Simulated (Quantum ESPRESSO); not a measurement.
# GaAs (F-43m): phonons against volume, part 2 of 6

Aim: how the vibrations of GaAs shift with volume, and the expansion that follows.

What experiment has found for this phase:
- volume expansion coefficient 16.2 1e-6/K, heat capacity C_P per formula unit 46.8 J/mol/K and bulk modulus 74.8 GPa near room temperature (given in “High-Throughput Prediction of Finite-Temperature Properties using the Quasi-Harmonic Approximation”, 2016, arXiv:1603.06924)

Quantum ESPRESSO 7.5; DFT LDA, scalar-relativistic, plane waves, GBRV ultrasoft pseudopotentials.

So far. Step 2 (A first coarse run): The start is under -2.5 GPa at this level and looks like an insulator or semiconductor on this mesh.

## (3) Relaxation

Phonons are second derivatives about a minimum, so cell and atoms are relaxed first, inside the symmetry of the start.

Input file relax.in:

```
&CONTROL
  calculation   = 'vc-relax'
  prefix        = 'x'
  outdir        = './tmp'
  pseudo_dir    = './pseudo'
  tprnfor       = .true.
  tstress       = .true.
  forc_conv_thr = 2.0d-05
  etot_conv_thr = 1.0d-07
  nstep         = 40
/
&SYSTEM
  ibrav       = 0
  nat         = 2
  ntyp        = 2
  ecutwfc     = 45.0
  ecutrho     = 270.0
  occupations = 'smearing'
  smearing    = 'gaussian'
  degauss     = 0.002
/
&ELECTRONS
  conv_thr         = 1.0d-11
  mixing_beta      = 0.7
  electron_maxstep = 100
/
&IONS
/
&CELL
  press_conv_thr = 0.1
/
ATOMIC_SPECIES
 Ga     69.7230  Ga.upf
 As     74.9216  As.upf
CELL_PARAMETERS angstrom
     0.000000000    2.826850000    2.826850000
     2.826850000    0.000000000    2.826850000
     2.826850000    2.826850000    0.000000000
ATOMIC_POSITIONS crystal
 Ga     0.000000000   0.000000000   0.000000000
 As     0.250000000   0.250000000   0.250000000
K_POINTS automatic
 6 6 6 0 0 0
```

Launch:

```console
> OMP_NUM_THREADS=1 mpirun -n 4 pw.x -nk 4 -in relax.in > relax.out
```

The log of the run:

```text
[banner, memory and clock lines left out]
Program PWSCF v.7.5

     Message from routine setup:
     using ibrav=0 with symmetry is DISCOURAGED, use correct ibrav instead

     G-vector sticks info

     bravais-lattice index     =            0
     lattice parameter (alat)  =       7.5547  a.u.
     unit-cell volume          =     304.8842 (a.u.)^3
     number of atoms/cell      =            2
     number of atomic types    =            2
     number of electrons       =        24.00
     number of Kohn-Sham states=           16
     kinetic-energy cutoff     =      45.0000  Ry
     charge density cutoff     =     270.0000  Ry
     scf convergence threshold =      1.0E-11
     mixing beta               =       0.7000
     number of iterations used =            8  plain     mixing
     energy convergence thresh.=      1.0E-07
     force convergence thresh. =      2.0E-05
     press convergence thresh. =      1.0E-01
     Exchange-correlation= SLA  PZ   NOGX NOGC
                           (   1   1   0   0   0   0   0)
     nstep                     =           40

     celldm(1)=   7.554690  celldm(2)=   0.000000  celldm(3)=   0.000000
     celldm(4)=   0.000000  celldm(5)=   0.000000  celldm(6)=   0.000000

     crystal axes: (cart. coord. in units of alat)
               a(1) = (   0.000000   0.707107   0.707107 )
               a(2) = (   0.707107   0.000000   0.707107 )
               a(3) = (   0.707107   0.707107   0.000000 )

     reciprocal axes: (cart. coord. in units 2 pi/alat)
               b(1) = ( -0.707107  0.707107  0.707107 )
               b(2) = (  0.707107 -0.707107  0.707107 )
               b(3) = (  0.707107  0.707107 -0.707107 )

     PseudoPot. # 1 for Ga read from file:
     ./pseudo/Ga.upf
     Pseudo is Ultrasoft + core correction, Zval = 19.0
     Using radial grid of  871 points,  6 beta functions with:
                l(1) =   0
                l(2) =   0
                l(3) =   1
                l(4) =   1
                l(5) =   2
                l(6) =   2
     Q(r) pseudized with  8 coefficients,  rinner =    1.250   1.250   1.250
                                                       1.250   1.250

     PseudoPot. # 2 for As read from file:
     ./pseudo/As.upf
     Pseudo is Ultrasoft + core correction, Zval =  5.0
     Using radial grid of  875 points,  6 beta functions with:
                l(1) =   0
                l(2) =   0
                l(3) =   1
                l(4) =   1
                l(5) =   2
                l(6) =   2
     Q(r) pseudized with  8 coefficients,  rinner =    1.300   1.300   1.300
                                                       1.300   1.300

     atomic species   valence    mass     pseudopotential
     Ga               19.00    69.72300     Ga( 1.00)
     As                5.00    74.92160     As( 1.00)

     24 Sym. Ops. (no inversion) found

   Cartesian axes

     site n.     atom                  positions (alat units)
         1        Ga     tau(   1) = (   0.0000000   0.0000000   0.0000000  )
         2        As     tau(   2) = (   0.3535534   0.3535534   0.3535534  )

     number of k points=    16  Gaussian smearing, width (Ry)=  0.0020
                       cart. coord. in units 2pi/alat
        k(    1) = (   0.0000000   0.0000000   0.0000000), wk =   0.0092593
        k(    2) = (   0.1178511   0.1178511  -0.1178511), wk =   0.0740741
        k(    3) = (   0.2357023   0.2357023  -0.2357023), wk =   0.0740741
        k(    4) = (  -0.3535534  -0.3535534   0.3535534), wk =   0.0370370
        k(    5) = (   0.2357023   0.0000000  -0.0000000), wk =   0.0555556
        k(    6) = (   0.3535534   0.1178511  -0.1178511), wk =   0.2222222
        k(    7) = (  -0.2357023  -0.4714045   0.4714045), wk =   0.2222222
        k(    8) = (  -0.1178511  -0.3535534   0.3535534), wk =   0.2222222
        k(    9) = (   0.0000000  -0.2357023   0.2357023), wk =   0.1111111
        k(   10) = (   0.4714045   0.0000000  -0.0000000), wk =   0.0555556
        k(   11) = (  -0.1178511  -0.5892557   0.5892557), wk =   0.2222222
        k(   12) = (  -0.0000000  -0.4714045   0.4714045), wk =   0.1111111
        k(   13) = (  -0.7071068   0.0000000   0.0000000), wk =   0.0277778
        k(   14) = (  -0.2357023  -0.4714045   0.7071068), wk =   0.2222222
        k(   15) = (  -0.1178511  -0.3535534   0.5892557), wk =   0.2222222
        k(   16) = (  -0.7071068   0.2357023   0.0000000), wk =   0.1111111

     Dense  grid:    22995 G-vectors     FFT dimensions: (  40,  40,  40)

     Smooth grid:    12387 G-vectors     FFT dimensions: (  36,  36,  36)

     Initial potential from superposition of free atoms

     starting charge      22.9998, renormalised to      24.0000
     Starting wfcs are   16 randomized atomic wfcs

     per-process dynamical memory:    39.0 Mb

     Self-consistent Calculation

     iteration #  1     ecut=    45.00 Ry     beta= 0.70
     Davidson diagonalization with overlap
     ethr =  1.00E-02,  avg # of iterations =  3.9

     total energy              =    -450.37537112 Ry
     estimated scf accuracy    <       6.75708199 Ry

     iteration #  2     ecut=    45.00 Ry     beta= 0.70
     Davidson diagonalization with overlap
     ethr =  1.00E-02,  avg # of iterations =  3.0

     total energy              =    -454.04260563 Ry
     estimated scf accuracy    <       6.85044664 Ry

     iteration #  3     ecut=    45.00 Ry     beta= 0.70
     Davidson diagonalization with overlap
     ethr =  1.00E-02,  avg # of iterations =  2.0

     total energy              =    -454.85492054 Ry
     estimated scf accuracy    <       0.42153206 Ry

     iteration #  4     ecut=    45.00 Ry     beta= 0.70
     Davidson diagonalization with overlap
     ethr =  1.76E-03,  avg # of iterations =  1.0

     total energy              =    -454.80016720 Ry
     estimated scf accuracy    <       0.13735609 Ry

     iteration #  5     ecut=    45.00 Ry     beta= 0.70
     Davidson diagonalization with overlap
     ethr =  5.72E-04,  avg # of iterations =  2.0

     total energy              =    -454.82283183 Ry
     estimated scf accuracy    <       0.00275200 Ry

     iteration #  6     ecut=    45.00 Ry     beta= 0.70
     Davidson diagonalization with overlap
     ethr =  1.15E-05,  avg # of iterations =  4.7

     total energy              =    -454.82393561 Ry
     estimated scf accuracy    <       0.00004723 Ry

     iteration #  7     ecut=    45.00 Ry     beta= 0.70
     Davidson diagonalization with overlap
     ethr =  1.97E-07,  avg # of iterations =  4.9

     total energy              =    -454.82398264 Ry
[...]
b(2) = (  0.713533 -0.713533  0.713533 )
               b(3) = (  0.713533  0.713533 -0.713533 )

     PseudoPot. # 1 for Ga read from file:
     ./pseudo/Ga.upf
     Pseudo is Ultrasoft + core correction, Zval = 19.0
     Using radial grid of  871 points,  6 beta functions with:
                l(1) =   0
                l(2) =   0
                l(3) =   1
                l(4) =   1
                l(5) =   2
                l(6) =   2
     Q(r) pseudized with  8 coefficients,  rinner =    1.250   1.250   1.250
                                                       1.250   1.250

     PseudoPot. # 2 for As read from file:
     ./pseudo/As.upf
     Pseudo is Ultrasoft + core correction, Zval =  5.0
     Using radial grid of  875 points,  6 beta functions with:
                l(1) =   0
                l(2) =   0
                l(3) =   1
                l(4) =   1
                l(5) =   2
                l(6) =   2
     Q(r) pseudized with  8 coefficients,  rinner =    1.300   1.300   1.300
                                                       1.300   1.300

     atomic species   valence    mass     pseudopotential
     Ga               19.00    69.72300     Ga( 1.00)
     As                5.00    74.92160     As( 1.00)

     24 Sym. Ops. (no inversion) found

   Cartesian axes

     site n.     atom                  positions (alat units)
         1        Ga     tau(   1) = (   0.0000000   0.0000000   0.0000000  )
         2        As     tau(   2) = (   0.3503690   0.3503690   0.3503690  )

     number of k points=    16  Gaussian smearing, width (Ry)=  0.0020
                       cart. coord. in units 2pi/alat
[...]
k(    9) = (   0.0000000  -0.2378444   0.2378444), wk =   0.1111111
        k(   10) = (   0.4756889   0.0000000  -0.0000000), wk =   0.0555556
        k(   11) = (  -0.1189222  -0.5946111   0.5946111), wk =   0.2222222
        k(   12) = (  -0.0000000  -0.4756889   0.4756889), wk =   0.1111111
        k(   13) = (  -0.7135333   0.0000000   0.0000000), wk =   0.0277778
        k(   14) = (  -0.2378444  -0.4756889   0.7135333), wk =   0.2222222
        k(   15) = (  -0.1189222  -0.3567667   0.5946111), wk =   0.2222222
        k(   16) = (  -0.7135333   0.2378444  -0.0000000), wk =   0.1111111

     Dense  grid:    22219 G-vectors     FFT dimensions: (  40,  40,  40)

     Smooth grid:    12039 G-vectors     FFT dimensions: (  32,  32,  32)

     Initial potential from superposition of free atoms

     starting charge      22.9998, renormalised to      24.0000
     Starting wfcs are   16 randomized atomic wfcs

     per-process dynamical memory:    44.1 Mb

     Self-consistent Calculation

[...]
total energy              =    -454.82429751 Ry
[...]
iteration #  9     ecut=    45.00 Ry     beta= 0.70
     Davidson diagonalization with overlap
     ethr =  1.06E-08,  avg # of iterations =  3.2

     total energy              =    -454.82429874 Ry
     estimated scf accuracy    <       0.00000099 Ry

     iteration # 10     ecut=    45.00 Ry     beta= 0.70
     Davidson diagonalization with overlap
     ethr =  4.13E-09,  avg # of iterations =  2.0

     total energy              =    -454.82429886 Ry
     estimated scf accuracy    <       0.00000005 Ry

     iteration # 11     ecut=    45.00 Ry     beta= 0.70
     Davidson diagonalization with overlap
     ethr =  2.20E-10,  avg # of iterations =  3.8

     total energy              =    -454.82429889 Ry
     estimated scf accuracy    <          5.4E-11 Ry

     iteration # 12     ecut=    45.00 Ry     beta= 0.70
     Davidson diagonalization with overlap
     ethr =  2.25E-13,  avg # of iterations =  8.6

     total energy              =    -454.82429889 Ry
     estimated scf accuracy    <          1.5E-11 Ry

     iteration # 13     ecut=    45.00 Ry     beta= 0.70
     Davidson diagonalization with overlap
     ethr =  1.00E-13,  avg # of iterations =  1.9

     total energy              =    -454.82429889 Ry
     estimated scf accuracy    <          7.0E-12 Ry

     iteration # 14     ecut=    45.00 Ry     beta= 0.70
     Davidson diagonalization with overlap
     ethr =  1.00E-13,  avg # of iterations =  1.0

     total energy              =    -454.82429889 Ry
     estimated scf accuracy    <          5.5E-12 Ry

     iteration # 15     ecut=    45.00 Ry     beta= 0.70
     Davidson diagonalization with overlap
     ethr =  1.00E-13,  avg # of iterations =  1.0

     total energy              =    -454.82429889 Ry
     estimated scf accuracy    <          8.9E-13 Ry

     iteration # 16     ecut=    45.00 Ry     beta= 0.70
     Davidson diagonalization with overlap
     ethr =  1.00E-13,  avg # of iterations =  1.0

     End of self-consistent calculation

          k = 0.0000 0.0000 0.0000 (  1459 PWs)   bands (ev):

[...]
k = 0.1189 0.1189-0.1189 (  1495 PWs)   bands (ev):

[...]
k = 0.2378 0.2378-0.2378 (  1501 PWs)   bands (ev):

[...]
k =-0.3568-0.3568 0.3568 (  1502 PWs)   bands (ev):

[...]
k = 0.2378 0.0000-0.0000 (  1507 PWs)   bands (ev):

[...]
k = 0.3568 0.1189-0.1189 (  1516 PWs)   bands (ev):

[...]
k =-0.2378-0.4757 0.4757 (  1517 PWs)   bands (ev):

[...]
k =-0.1189-0.3568 0.3568 (  1509 PWs)   bands (ev):

[...]
k = 0.0000-0.2378 0.2378 (  1502 PWs)   bands (ev):

[...]
k = 0.4757 0.0000-0.0000 (  1527 PWs)   bands (ev):

[...]
k =-0.1189-0.5946 0.5946 (  1511 PWs)   bands (ev):

[...]
k =-0.0000-0.4757 0.4757 (  1516 PWs)   bands (ev):

[...]
k =-0.7135 0.0000 0.0000 (  1524 PWs)   bands (ev):

   -86.6734 -86.6731 -86.6731  -7.6920  -7.5146  -7.5146  -7.5114  -7.4678
    -3.0270   0.3086   4.5450   4.5450   8.6148   8.8558  17.6212  17.6212

          k =-0.2378-0.4757 0.7135 (  1508 PWs)   bands (ev):

   -86.6731 -86.6730 -86.6728  -7.6642  -7.5391  -7.5314  -7.4941  -7.4755
    -3.7639   1.3715   3.9730   5.1855  10.7223  11.1512  12.3442  15.2288

          k =-0.1189-0.3568 0.5946 (  1518 PWs)   bands (ev):

   -86.6732 -86.6731 -86.6730  -7.6722  -7.5385  -7.5260  -7.4913  -7.4782
    -3.2259   0.6448   3.5089   4.7589  10.9205  11.5984  13.5518  14.7339

          k =-0.7135 0.2378-0.0000 (  1522 PWs)   bands (ev):

   -86.6734 -86.6732 -86.6729  -7.6817  -7.5295  -7.5194  -7.4990  -7.4742
    -2.9784   0.4499   3.8387   3.9771  10.5007  10.7342  14.4642  14.7544

     the Fermi energy is     7.6552 ev

!    total energy              =    -454.82429889 Ry
     estimated scf accuracy    <          9.2E-15 Ry
     smearing contrib. (-TS)   =      -0.00000000 Ry
     internal energy E=F+TS    =    -454.82429889 Ry

     The total energy is F=E-TS. E is the sum of the following terms:
     one-electron contribution =    -404.46771726 Ry
     hartree contribution      =     210.09899431 Ry
     xc contribution           =     -78.91271234 Ry
     ewald contribution        =    -181.54286360 Ry

     convergence has been achieved in  16 iterations

     Forces acting on atoms (cartesian axes, Ry/au):

     atom    1 type  1   force =    -0.00000000    0.00000000   -0.00000000
     atom    2 type  2   force =    -0.00000000    0.00000000    0.00000000

     Total force =     0.000000     Total SCF correction =     0.000000

     Computing stress (Cartesian axis) and pressure

          total   stress  (Ry/bohr**3)                   (kbar)     P=       -0.40
  -0.00000271  -0.00000000  -0.00000000           -0.40       -0.00       -0.00
   0.00000000  -0.00000271   0.00000000            0.00       -0.40        0.00
  -0.00000000   0.00000000  -0.00000271           -0.00        0.00       -0.40

     XML data file, charge density, pseudopotentials, collected wavefunctions
```

It took 15 s on 4 MPI ranks of Intel Xeon Platinum 8488C (Sapphire Rapids), shared host.

The steps of the relaxation:

```tsv
step	energy less that of the first step (eV)	largest force (eV/Å)	volume (Å³)
1	0.0000	0.0000	45.18
2	-0.0046	0.0000	44.72
3	-0.0075	0.0000	44.05
4	-0.0075	0.0000	43.97
5	-0.0075	0.0000	43.97
6	-0.0043	0.0000	43.97
```

```tsv
conventional cell, symmetrised	before	after	change
a (Å)	5.654	5.603	-0.9 %
b (Å)	5.654	5.603	-0.9 %
c (Å)	5.654	5.603	-0.9 %
volume (Å³/atom)	22.59	21.98	-2.7 %
```

The relaxed structure:

```cif
data_structure
_symmetry_space_group_name_H-M 'P 1'
_symmetry_Int_Tables_number 1
_cell_length_a 3.9618
_cell_length_b 3.9618
_cell_length_c 3.9618
_cell_angle_alpha 60.000
_cell_angle_beta 60.000
_cell_angle_gamma 60.000
_cell_volume 43.97
loop_
_atom_site_label
_atom_site_type_symbol
_atom_site_fract_x
_atom_site_fract_y
_atom_site_fract_z
_atom_site_occupancy
Ga1 Ga 0.00000 0.00000 0.00000 1
As2 As 0.25000 0.25000 0.25000 1
```

This step gave:

| Quantity | Value |
| --- | --- |
| volume per atom | 21.98 Å³ |
| pressure | -0.04 GPa |
| gap on the k-mesh | 0.4896 eV |

After the last step pw.x solved the final cell once more on a basis chosen for it, which moves the energy without moving the atoms.

(Continued in part 3 of 6.)

[Logs are printed without paths, hosts, clocks, repeated set-up lines and the standing remarks that a program may print on its own settings, such as how far it seeks lower states.]

[Hosts, paths, dates, database ids (printed as entryN), source tags and the programs' standing remarks are cut or masked in the printed files.]

[A step with changed settings may run another functional than the one named; its input shows which.]

[Of the runs on displaced cells, only some may be shown.]
